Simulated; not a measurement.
# GaSb (F-43m): energy less the reference against strain, fitted and tested on a withheld row

The database entry behind the starting cell differs from later determinations by our own check (about 0.4 % long), so it need not match the best structure at ambient conditions.

System: GaSb (F-43m), 1 Ga and 1 Sb in the cell. From the study “GaSb (F-43m): modes against uniaxial strain along [001]”.

Method: DFT PBEsol, scalar-relativistic, plane waves, PAW; PAW set soft_1. Settings shared by all rows: cutoff 420 eV, 12×12×12 k-mesh, Gaussian occupations. Spin-orbit coupling is left out, which can matter for the heavy elements here. The PAW files were made for PBE; the program adapts parts of them to the functional of the run, but their partial waves stay those of PBE, an approximation that was not tested in this session. Only the zone centre was solved, so an instability at another wavevector cannot show here. The k mesh is shifted off Γ, so the gap on the mesh misses a band edge that lies there. The shift also lowers the symmetry that the program can use, which splits degenerate modes slightly; labels are left out.

Stress is positive in compression; energies are extrapolated to zero smearing, and E0 is that at rest; the edges not held and the atoms are relaxed in each cell; all runs use 12×12×12 k points and Gaussian smearing of 0.015 eV.

Results; the value marked ? is withheld:

```
strain (%)  energy less the reference (meV/atom)
        -4                                 8.013
        -3                                 4.549
        -2                                 2.039
        -1                                 0.514
         0                                 0.000
         1                                 0.521
         2                                 2.091
         3                                     ?
         4                                 8.430
```

Q: Choose a law, fit it, and give the withheld energy less the reference (strain = 3 %).

**Law.** Counted from rest, the energy starts with the square of the strain, and a cubic term holds the first anharmonic part. In symbols, E = c2 x² + c3 x³, x in %, with energy less the reference in meV/atom.

**Fit.** Least squares on 7 rows gives c2 = 0.51414 and c3 = 0.0032289.

```
strain (%)  computed     fit  computed − fit
        -4     8.013  8.0196         -0.0066
        -3     4.549  4.5401          0.0089
        -2     2.039  2.0307          0.0083
        -1     0.514  0.5109          0.0031
         1     0.521  0.5174          0.0036
         2     2.091  2.0824          0.0086
         4     8.430  8.4329         -0.0029
```

The cubic term is positive, so stretching costs more than compression of the same size.

**Prediction.** At strain = 3 % the law predicts 4.7144 meV/atom. The computed value is 4.725 meV/atom, 0.0106 above the prediction. The row lies between fitted rows, so this is an interpolation. The miss is 1.6 times the rms residual of the fit, 0.0065.

Wall times in the study that this comes from, which may hold more runs than are used here (PBEsol, GaSb, 2 atoms, k-mesh 12×12×12, cutoff 420 eV), all on 4 threads of Intel Xeon at 2.60GHz (Ice Lake), shared host:

| run | runs | wall time |
| --- | --- | --- |
| cell relaxation | 10 | 8 to 35 s each |
| DFPT phonons | 9 | 30 to 81 s each |

[Logs are printed without paths, hosts, clocks, repeated set-up lines and the standing remarks that a program may print on its own settings, such as how far it seeks lower states.]

[Hosts, paths, dates, database ids (printed as entryN), source tags and the programs' standing remarks are cut or masked in the printed files.]
